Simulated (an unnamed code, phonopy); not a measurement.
# Quasi-harmonic thermodynamics of NaF (Villiaumite, Fm-3m), part 2 of 4

Wanted: α(T), C_P(T) and B(T) of NaF (Villiaumite) in the quasi-harmonic approximation.

Measurements to reproduce:
- volume expansion coefficient 95.1 1e-6/K and heat capacity C_P per formula unit 46.9 J/mol/K near room temperature (given in “High-Throughput Prediction of Finite-Temperature Properties using the Quasi-Harmonic Approximation”, 2016, arXiv:1603.06924)
- volume expansion coefficient 102.6 1e-6/K near room temperature (given in “Descriptors for thermal expansion in solids”, 2017, arXiv:1701.03966)

unnamed code; DFT PBEsol, scalar-relativistic, plane waves, PAW.

So far. Step 2 (Probe on a coarse mesh): The start is under -0.34 GPa at this level and looks like an insulator or semiconductor on this mesh. Step 4 (Relaxing to small residual forces and stress): The residual pressure is -0.0036 GPa, small enough for phonons.

### Step 5. The quasi-harmonic study, cutoff 487.2 eV, k-mesh 8×8×8

Thermal expansion follows from how the free energy of the vibrations (and of the electrons in a metal) changes with strain, so the program makes strained cells, their phonons and a fit in one run.

input.yaml

```yaml
crystal:
  lattice:
    - [0.0, 2.3145907804, 2.3145907804]
    - [2.3145907804, 0.0, 2.3145907804]
    - [2.3145907804, 2.3145907804, 0.0]
  atoms:
    - { symbol: Na, position: [0.0, 0.0, 0.0] }
    - { symbol: F, position: [0.5, 0.5, 0.5] }
kpoints:
  mp_grid: { grid: [8, 8, 8] }
hamiltonian:
  xc: pbesol
scf:
  occupations: { method: fixed }
output:
  eigenvalues: true
phonons:
  method: dfpt
  qmesh: [2, 2, 2]
  temperatures: { t_max: 800.0, t_step: 50 }
  thermal_expansion: {}
```

Run with:

```console
$ dft run input.yaml --threads 4 --pin off --max-ram 16384MiB --backend cpu --events-out ev --progress --plain --runs-dir out
```

Numbers of over 12 decimals in the logs are rounded to 6 here.

The program printed:

```text
[...]
Crystal: 2 atoms, lattice volume = 24.800 Å³
Basis set: ecut = 487.2 eV, 609 PW (Γ), exchange–correlation on 48×48×48 points (8 copies of the dense FFT grid, shifted against one another)
Bands: 12, of which v1, the nominal top of the filled ones, is band 8 counted from 1 (7 counted from 0)
Symmetry: 48 space group operations
[...]
k-points: 29 of 512
[...]
SCF iter   1: F=—  HF=-2278.934398 eV  |F-HF|=—  |Δ(HF+E_count)|=         —  Δρ=1.13e-2  dr2=1.98e-2  ethr=1.77e-3  ⟨swp⟩=4.7  Hψ=1713  notcnv=0  defer=54
[...]
SCF iter   8: F=-2278.927355 eV  HF=-2278.927355 eV  |F-HF|=0.00e0  |Δ(HF+E_count)|=  1.91e-11  Δρ=3.43e-8  dr2=1.81e-13  ethr=1.00e-12  ⟨swp⟩=6.9  Hψ=1704  notcnv=0
SCF 1 converged in 8 iterations: F = -2278.927355 eV  dr2 = 1.81e-13
[...]
relax step   1: F+E_penalty+E_count = -2278.92735451 eV  Δ(F+E_penalty+E_count) = +0.000e0 eV  max|allowed force component| = 1.522e-29 eV/Å  Δτ_max = 0.0000 Å  (8 SCF iters, accepted)
SCF converged after 8 iterations
Free energy (F): -2278.927355 eV
[...]
Internal energy: -2278.927355 eV  (E = F + TS)
E sigma→0 (E₀):  -2278.927355 eV
Fermi energy:    0.951467 eV
[...]
--- Stress (GPa, compression-positive) ---
       -0.002410       0.000000       0.000000
        0.000000      -0.002410       0.000000
        0.000000       0.000000      -0.002410
  P = ⅓ Tr σ = -0.0024 GPa (-0.024 kbar)
--- Band table (eV; the first three rows and the last of 29) ---
  k-point 0: bands = [... 4 lower, -17.8130, 0.9515, 0.9515, 0.9515, 7.1484, 19.8033, 19.8033, 19.8033]
  k-point 1: bands = [... 4 lower, -17.6040, 0.6491, 0.9127, 0.9127, 7.6986, 18.0321, 20.0442, 20.0442]
  k-point 2: bands = [... 4 lower, -17.3288, 0.0365, 0.8203, 0.8203, 9.0187, 15.9432, 20.5801, 20.5801]
  k-point 28: bands = [... 4 lower, -17.3666, 0.0599, 0.0599, 0.3702, 14.0104, 14.0104, 16.1360, 17.7645]
── thermal expansion: 3 new cells, 3 in all ──
thermal expansion: relaxation of cell 2
thermal expansion: relaxation of cell 3
── thermal expansion: 2 new cells, 5 in all ──
thermal expansion: relaxation of cell 4
thermal expansion: lower-state search of cell 4
thermal expansion: phonons of cell 4
thermal expansion: relaxation of cell 5
thermal expansion: phonons of cell 5
── thermal expansion: 8 new cells, 13 in all ──
thermal expansion: relaxation of cell 6
thermal expansion: relaxation of cell 7
thermal expansion: relaxation of cell 8
thermal expansion: relaxation of cell 9
thermal expansion: relaxation of cell 10
thermal expansion: relaxation of cell 11
thermal expansion: relaxation of cell 12
thermal expansion: relaxation of cell 13
thermal expansion: phonons of cell 6
thermal expansion: phonons of cell 7
thermal expansion: phonons of cell 8
thermal expansion: phonons of cell 9
thermal expansion: phonons of cell 10
WARN: thermal expansion: narrow_supercell: the supercell is narrow for a crystal that has a band gap and may be polar, so the expansion can be far off: type phonons.supercell or phonons.qmesh [3, 3, 3] or more in a new run
--- Relaxed structure (1 steps of the walk, 1 accepted, 0 SCFs on fresh bases) ---
  F+E_penalty+E_count = -2278.92735451 eV   max|allowed force component| = 1.522e-29 eV/Å
  atoms:
    - { symbol: Na, position: [0.0, 0.0, 0.0] }
    - { symbol: F, position: [0.5, 0.5, 0.5] }
--- Thermal expansion: 13 cells in 3 rounds, 0 GPa ---
  no lower state was reached at cell 4
  without vibrations: a 3.27326, b 3.27326, c 3.27326 Å, V 24.7985 Å³, B 48.49 GPa
  at 0 K: a 3.29235, b 3.29235, c 3.29235 Å, V 25.2349 Å³, B 46.13 GPa
  zero-point expansion: a +0.583, b +0.583, c +0.583, V +1.760 %
      T/K        a/Å        b/Å        c/Å       V/Å³ | expansion of a, b, c, V (1e-6/K)   | that of V in the mean from 25 °C | C_P, C_V (J/mol K of the cell) | B_T, B_S (GPa)
     0.00    3.29235    3.29235    3.29235    25.2349 |    0.00    0.00    0.00    0.00 |   69.70 |     0.000     0.000 |    46.13    46.13
   100.00    3.29441    3.29441    3.29441    25.2823 |   18.57   18.57   18.57   55.72 |   95.59 |    25.193    24.979 |    45.32    45.71
   200.00    3.30342    3.30342    3.30342    25.4905 |   33.50   33.50   33.50  100.50 |  110.67 |    42.500    41.171 |    42.88    44.26
   298.15    3.31547    3.31547    3.31547    25.7704 |   40.19   40.19   40.19  120.58 |       - |    48.480    45.782 |    40.10    42.47
   350.00    3.32264    3.32264    3.32264    25.9378 |   43.05   43.05   43.05  129.15 |  125.30 |    50.428    46.915 |    38.53    41.42
   450.00    3.33790    3.33790    3.33790    26.2969 |   48.72   48.72   48.72  146.16 |  134.53 |    53.501    48.133 |    35.26    39.19
   550.00    3.35533    3.35533    3.35533    26.7110 |   55.82   55.82   55.82  167.47 |  144.93 |    56.592    48.760 |    31.56    36.63
   650.00    3.37575    3.37575    3.37575    27.2017 |   66.36   66.36   66.36  199.08 |  157.85 |    60.612    49.122 |    27.23    33.59
   750.00    3.40109    3.40109    3.40109    27.8189 |   85.51   85.51   85.51  256.52 |  175.92 |    67.390    49.352 |    21.82    29.79
   800.00    3.41707    3.41707    3.41707    28.2129 |  103.65  103.65  103.65  310.96 |  188.86 |    73.625    49.437 |    18.40    27.41
  the static fit leaves 0.001 meV an atom of the energies and, of the stresses, 0.000 GPa of each cell's largest along a strain (root mean squares over the cells), whose Pulay part it has at -0.009 GPa
  vibrations' free energy: its fit leaves 0.0008 meV an atom at the most
  the electrons' free energy at temperature is not in it: every band gap is over 0.83 eV
  free energies summed between the sampled wave vectors
  estimated error of the fitted expansion in any direction: up to 3.610e-6/K, at 800 K (an estimate, not a bound: it was exceeded on models of known expansion)
  by sums over the sampled wave vectors an expansion of the volume parts by up to 19.67e-6/K
  by a static energy of one degree less an expansion of the volume parts by up to 2.76e-6/K
  the FFT grids of the static calculations differ: 24 × 24 × 24, 25 × 25 × 25
  band gaps on the cells' k-points are 5.422 to 6.355 eV
  narrow_supercell: the supercell is narrow for a crystal that has a band gap and may be polar, so the expansion can be far off: type phonons.supercell or phonons.qmesh [3, 3, 3] or more in a new run
```

Wall time 25 s (4 threads of AMD EPYC 9R45 (Zen 5), shared host); peak memory 0.58 GiB; 78 s of CPU time.

This step gave:

```yaml
pressure: -0.002410 GPa
gap_on_the_k_mesh: 6.197 eV
volume_expansion_coefficient_at_298_k: 120.6 1e-6/K
c_p_at_298_k: 24.24 J/mol-atom/K
entropy_at_298_k: 27.47 J/mol-atom/K
isothermal_bulk_modulus_at_298_k: 40.10 GPa
grueneisen_parameter_at_298_k: 1.639
volume_at_298_k: 12.88 Å³/atom
principal_linear_expansion_coefficients_at_298_k: 40.19, 40.19, 40.19 1e-6/K
```

Strained cells of the study; zero-point energy where phonons were solved; the pressures are stresses at a fixed cutoff and can carry an offset from the finite basis. Expansion cells, by row:

| cell | \|a\| (Å) | \|b\| (Å) | \|c\| (Å) | V (Å³/atom) | E - E_lowest (meV/atom) | pressure, compression positive (GPa) | gap (eV) | zero-point energy (meV/atom) |
| --- | --- | --- | --- | --- | --- | --- | --- | --- |
| 1 | 3.273 | 3.273 | 3.273 | 12.4 | 0 | -0.012 | 6.197 | - |
| 2 | 3.3 | 3.3 | 3.3 | 12.7 | 1.056 | -1.109 | 6.074 | - |
| 3 | 3.247 | 3.247 | 3.247 | 12.11 | 1.088 | 1.212 | 6.324 | - |
| 4 | 3.274 | 3.274 | 3.274 | 12.4 | 0 | -0.021 | 6.196 | 40.5 |
| 5 | 3.29 | 3.29 | 3.29 | 12.59 | 0.429 | -0.721 | 6.119 | 39.53 |
| 6 | 3.304 | 3.304 | 3.304 | 12.76 | 1.478 | -1.299 | 6.052 | 38.69 |
| 7 | 3.336 | 3.336 | 3.336 | 13.12 | 5.724 | -2.418 | 5.913 | 36.92 |
| 8 | 3.367 | 3.367 | 3.367 | 13.5 | 12.53 | -3.39 | 5.779 | 35.18 |
| 9 | 3.399 | 3.399 | 3.399 | 13.88 | 21.72 | -4.232 | 5.649 | 33.47 |
| 10 | 3.431 | 3.431 | 3.431 | 14.28 | 33.1 | -4.957 | 5.524 | 31.77 |
| 11 | 3.241 | 3.241 | 3.241 | 12.04 | 1.696 | 1.532 | 6.355 | - |
| 12 | 3.257 | 3.257 | 3.257 | 12.22 | 0.412 | 0.729 | 6.275 | - |
| 13 | 3.458 | 3.458 | 3.458 | 14.62 | 44.36 | -5.488 | 5.422 | - |

Quasi-harmonic; a, b, c are the run's own cell vectors. Expansion, by row:

| T (K) | a (Å) | b (Å) | c (Å) | alpha (deg) | beta (deg) | gamma (deg) | cell volume (Å³/cell) | alpha_a (1e-6/K) | alpha_b (1e-6/K) | alpha_c (1e-6/K) | alpha_V (1e-6/K) | C_P (J/mol-atom/K) | C_V (J/mol-atom/K) | S (J/mol-atom/K) | B_T (GPa) | B_S (GPa) | Grueneisen | extrapolation | fit error (1e-6/K) |
| --- | --- | --- | --- | --- | --- | --- | --- | --- | --- | --- | --- | --- | --- | --- | --- | --- | --- | --- | --- |
| 0 | 3.292 | 3.292 | 3.292 | 60 | 60 | 60 | 25.23 | 0 | 0 | 0 | 0 | 0 | 0 | 0 | 46.13 | 46.13 | - | 0 | 0 |
| 50 | 3.293 | 3.293 | 3.293 | 60 | 60 | 60 | 25.24 | 4.27 | 4.27 | 4.27 | 12.8 | 3.379 | 3.376 | 1.088 | 46.04 | 46.08 | 1.327 | 0 | 0.01 |
| 100 | 3.294 | 3.294 | 3.294 | 60 | 60 | 60 | 25.28 | 18.57 | 18.57 | 18.57 | 55.72 | 12.6 | 12.49 | 6.363 | 45.32 | 45.71 | 1.539 | 0 | 0.02 |
| 150 | 3.298 | 3.298 | 3.298 | 60 | 60 | 60 | 25.37 | 27.97 | 27.97 | 27.97 | 83.92 | 18.22 | 17.87 | 12.66 | 44.18 | 45.06 | 1.585 | 0 | 0.03 |
| 200 | 3.303 | 3.303 | 3.303 | 60 | 60 | 60 | 25.49 | 33.5 | 33.5 | 33.5 | 100.5 | 21.25 | 20.59 | 18.36 | 42.88 | 44.26 | 1.607 | 0 | 0.03 |
| 250 | 3.309 | 3.309 | 3.309 | 60 | 60 | 60 | 25.63 | 37.27 | 37.27 | 37.27 | 111.8 | 23.05 | 22.05 | 23.3 | 41.5 | 43.38 | 1.623 | 0 | 0.04 |
| 298.1 | 3.315 | 3.315 | 3.315 | 60 | 60 | 60 | 25.77 | 40.19 | 40.19 | 40.19 | 120.6 | 24.24 | 22.89 | 27.47 | 40.1 | 42.47 | 1.639 | 0 | 0.06 |
| 300 | 3.316 | 3.316 | 3.316 | 60 | 60 | 60 | 25.78 | 40.3 | 40.3 | 40.3 | 120.9 | 24.28 | 22.92 | 27.62 | 40.05 | 42.43 | 1.64 | 0 | 0.06 |
| 350 | 3.323 | 3.323 | 3.323 | 60 | 60 | 60 | 25.94 | 43.05 | 43.05 | 43.05 | 129.2 | 25.21 | 23.46 | 31.44 | 38.53 | 41.42 | 1.657 | 0 | 0.09 |
| 400 | 3.33 | 3.33 | 3.33 | 60 | 60 | 60 | 26.11 | 45.79 | 45.79 | 45.79 | 137.4 | 26.01 | 23.82 | 34.86 | 36.94 | 40.34 | 1.675 | 0 | 0.12 |
| 450 | 3.338 | 3.338 | 3.338 | 60 | 60 | 60 | 26.3 | 48.72 | 48.72 | 48.72 | 146.2 | 26.75 | 24.07 | 37.97 | 35.26 | 39.19 | 1.696 | 0 | 0.13 |
| 500 | 3.346 | 3.346 | 3.346 | 60 | 60 | 60 | 26.5 | 52 | 52 | 52 | 156 | 27.5 | 24.25 | 40.82 | 33.48 | 37.96 | 1.718 | 0 | 0.13 |
| 550 | 3.355 | 3.355 | 3.355 | 60 | 60 | 60 | 26.71 | 55.82 | 55.82 | 55.82 | 167.5 | 28.3 | 24.38 | 43.48 | 31.56 | 36.63 | 1.744 | 0 | 0.13 |
| 600 | 3.365 | 3.365 | 3.365 | 60 | 60 | 60 | 26.94 | 60.47 | 60.47 | 60.47 | 181.4 | 29.21 | 24.48 | 45.98 | 29.49 | 35.19 | 1.773 | 0 | 0.24 |
| 650 | 3.376 | 3.376 | 3.376 | 60 | 60 | 60 | 27.2 | 66.36 | 66.36 | 66.36 | 199.1 | 30.31 | 24.56 | 48.36 | 27.23 | 33.59 | 1.808 | 0 | 0.44 |
| 700 | 3.388 | 3.388 | 3.388 | 60 | 60 | 60 | 27.49 | 74.22 | 74.22 | 74.22 | 222.7 | 31.72 | 24.62 | 50.65 | 24.7 | 31.82 | 1.849 | 0 | 0.62 |
| 750 | 3.401 | 3.401 | 3.401 | 60 | 60 | 60 | 27.82 | 85.51 | 85.51 | 85.51 | 256.5 | 33.7 | 24.68 | 52.91 | 21.82 | 29.79 | 1.9 | 0 | 0.28 |
| 800 | 3.417 | 3.417 | 3.417 | 60 | 60 | 60 | 28.21 | 103.7 | 103.7 | 103.7 | 311 | 36.81 | 24.72 | 55.17 | 18.4 | 27.41 | 1.967 | 0 | 3.61 |

Table of expansion coefficient by temperature; values in 1e-6/K:

| temperature (K) | volume | principal 1 |
| --- | --- | --- |
| 0 | 0 | 0 |
| 50 | 12.8 | 4.27 |
| 100 | 55.7 | 18.6 |
| 150 | 83.9 | 28.0 |
| 200 | 100 | 33.5 |
| 250 | 112 | 37.3 |
| 298 | 121 | 40.2 |
| 300 | 121 | 40.3 |
| 350 | 129 | 43.0 |
| 400 | 137 | 45.8 |
| 450 | 146 | 48.7 |
| 500 | 156 | 52 |
| 550 | 167 | 55.8 |
| 600 | 181 | 60.5 |
| 650 | 199 | 66.4 |
| 700 | 223 | 74.2 |
| 750 | 257 | 85.5 |
| 800 | 311 | 104 |

At 298 K the volume expansion is 121 × 10⁻⁶/K and B_T is 40.1 GPa. The log warns that this q-mesh is too narrow, so the figure can be far off. The program raised the cutoff to 487.2 eV by itself: with no cutoff typed, the study takes about 1.16 times the default for its relaxations and scales it with the volume for the phonons.

### Step 6. Quasi-harmonic fit by phonopy

This step: DFT PBEsol, scalar-relativistic, plane waves, PAW (phonopy 4.10.0).

Numbers from this step:

- volume expansion coefficient at 300 K: 120.5 1e-6/K
- isothermal bulk modulus at 300 K: 40.06 GPa
- C_P at 300 K: 24.33 J/mol-atom/K
- Grüneisen parameter at 300 K: 1.635

Energy (each curve on its own zero) against volume; values in meV/atom:

| volume (Å³/atom) | static | F at 0 K | F at 300 K | F at 800 K |
| --- | --- | --- | --- | --- |
| 12.402 | 0 | 3.92 | 8.82 | 22.0 |
| 12.589 | 0.43 | 3.38 | 7.25 | 17.5 |
| 12.757 | 1.48 | 3.59 | 6.52 | 14.2 |
| 13.121 | 5.72 | 6.06 | 6.85 | 8.67 |
| 13.496 | 12.5 | 11.1 | 9.6 | 5.28 |
| 13.882 | 21.7 | 18.6 | 14.5 | 3.7 |
| 14.279 | 33.1 | 28.3 | 21.4 | 3.6 |

Phonopy-qha, vinet fit of F(V) at each temperature. Qha vinet, by row:

| T (K) | fitted volume (Å³/atom) | alpha_V (1e-6/K) | B_T (GPa) | C_P (J/mol-atom/K) | Grueneisen |
| --- | --- | --- | --- | --- | --- |
| 100 | 12.64 | 52.91 | 45.32 | 12.09 | 1.462 |
| 150 | 12.69 | 81.88 | 44.22 | 18.11 | 1.548 |
| 200 | 12.74 | 99.38 | 42.93 | 21.27 | 1.591 |
| 250 | 12.81 | 111.1 | 41.54 | 23.11 | 1.615 |
| 300 | 12.89 | 120.5 | 40.06 | 24.33 | 1.635 |
| 350 | 12.97 | 129.1 | 38.49 | 25.26 | 1.654 |
| 400 | 13.05 | 137.7 | 36.83 | 26.06 | 1.674 |
| 450 | 13.15 | 147 | 35.08 | 26.8 | 1.696 |
| 500 | 13.25 | 157.4 | 33.24 | 27.56 | 1.722 |
| 550 | 13.36 | 169.5 | 31.29 | 28.37 | 1.75 |
| 600 | 13.47 | 184 | 29.24 | 29.3 | 1.783 |
| 650 | 13.6 | 201.7 | 27.07 | 30.41 | 1.821 |
| 700 | 13.75 | 223.8 | 24.78 | 31.79 | 1.865 |
| 750 | 13.91 | 252.5 | 22.36 | 33.56 | 1.917 |

The volume expansion coefficient by temperature; values in 1e-6/K:

| temperature (K) | phonopy-qha, Vinet | unnamed code's own study |
| --- | --- | --- |
| 100 | 52.9 | 55.7 |
| 150 | 81.9 | 83.9 |
| 200 | 99.4 | 100 |
| 250 | 111 | 112 |
| 300 | 120 | 121 |
| 350 | 129 | 129 |
| 400 | 138 | 137 |
| 450 | 147 | 146 |
| 500 | 157 | 156 |
| 550 | 170 | 167 |
| 600 | 184 | 181 |
| 650 | 202 | 199 |
| 700 | 224 | 223 |
| 750 | 252 | 257 |

The fit gives a volume expansion of 120 × 10⁻⁶/K at 300 K, against 121 at 298 K from the study itself, whose static fit uses more cells.

(Continued in part 3 of 4.)

[Logs are printed without paths, hosts, clocks, repeated set-up lines and the standing remarks that a program may print on its own settings, such as how far it seeks lower states.]

[Hosts, paths, dates, database ids (printed as entryN), source tags and the programs' standing remarks are cut or masked in the printed files.]

[A step with changed settings may run another functional than the one named; its input shows which.]
